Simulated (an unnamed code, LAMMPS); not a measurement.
## Glassy 58ZnO-42GeO2 (mol %) (104 atoms): a reference run and its variants

Density of this cell: 4.52 g/cm³. The cell holds 104 atoms: 25 Zn, 18 Ge and 61 O. Its edges and angles: a = 11.290 Å, b = 11.290 Å, c = 11.290 Å, α = 90.0°, β = 90.0°, γ = 90.0°. 104 atoms (25 Zn, 18 Ge, 61 O) placed at random at 4.35 g/cm³, melted at 4000 K for 10 ps at fixed volume with the Morse and Coulomb pair potential with partial charges (Pedone, Malavasi, Menziani, Cormack and Segre, J. Phys. Chem. B 110, 11780 (2006)). Quenched from 4000 K to 300 K at 200 K/ps and fixed volume, held 10 ps at zero pressure.

Geometry: as in the input.

Reference run: Kohn-Sham DFT, PBE, PAW (set soft_2), plane waves (unnamed code), cutoff 420 eV, Γ point, fermi-dirac smearing of 0.05 eV.

```
r.m.s. force component                           : 1.038 eV/Å
pressure                                         : 6.824 GPa
gap (highest filled to lowest empty level) : 0.8311 eV
SCF cycles                                       : 10
time                                             : 27 s on 4 threads of Intel Xeon 6975P-C (Granite Rapids), shared host
```

**Question.** The same geometry is run again with each of these changes. How far do the results move, and how long does each run take?
- functional HSE06
- functional r2SCAN (500 eV)
- functional LDA
- functional PBEsol
- scf.mixing.algorithm = "msr1" and scf.mixing.beta = 0.1

Differences are against the plane-wave reference (Kohn-Sham DFT, PBE, PAW (set soft_2), plane waves), whose r.m.s. force component is 1.04 eV/Å. Energies are set beside the reference only for runs with its functional, potentials and electron count. Times are for 4 threads of Intel Xeon 6975P-C (Granite Rapids), shared host. The reference's time includes grids, which some other runs skip.

```
                                                    run  Δ force, r.m.s. (meV/Å)  share of r.m.s. force (%)  Δ energy (meV/atom)  Δ pressure (GPa)  Δ gap (eV)  cycles     time  host memory (GiB)
                                              reference                        -                          -                    -                 -           -      10     27 s                2.5
                                       functional HSE06                      221                       21.3                    -             -5.15        1.60      23  6.1 min                6.7
                             functional r2SCAN (500 eV)                      153                       14.7                    -             -5.75       0.439      12     46 s                4.9
                                         functional LDA                      188                       18.1                    -             -9.47      -0.106      11     22 s                2.3
                                      functional PBEsol                     87.0                       8.39                    -             -4.75     -0.0565      11     20 s                2.5
scf.mixing.algorithm = "msr1" and scf.mixing.beta = 0.1                     0.01                      0.001                    0                 0           0      11     18 s                2.5
```

Among the changes of functional, dispersion, potentials or spin set against this reference, functional HSE06 moves the forces most, by 221 meV/Å r.m.s. (21 %). The setting scf.mixing.algorithm = "msr1" and scf.mixing.beta = 0.1 changes forces by 0.01 meV/Å r.m.s. The gap changes by +1.60 eV with HSE06. 

[Logs are printed without paths, hosts, clocks, repeated set-up lines and the standing remarks that a program may print on its own settings, such as how far it seeks lower states.]

[Hosts, paths, dates, database ids (printed as entryN), source tags and the programs' standing remarks are cut or masked in the printed files.]
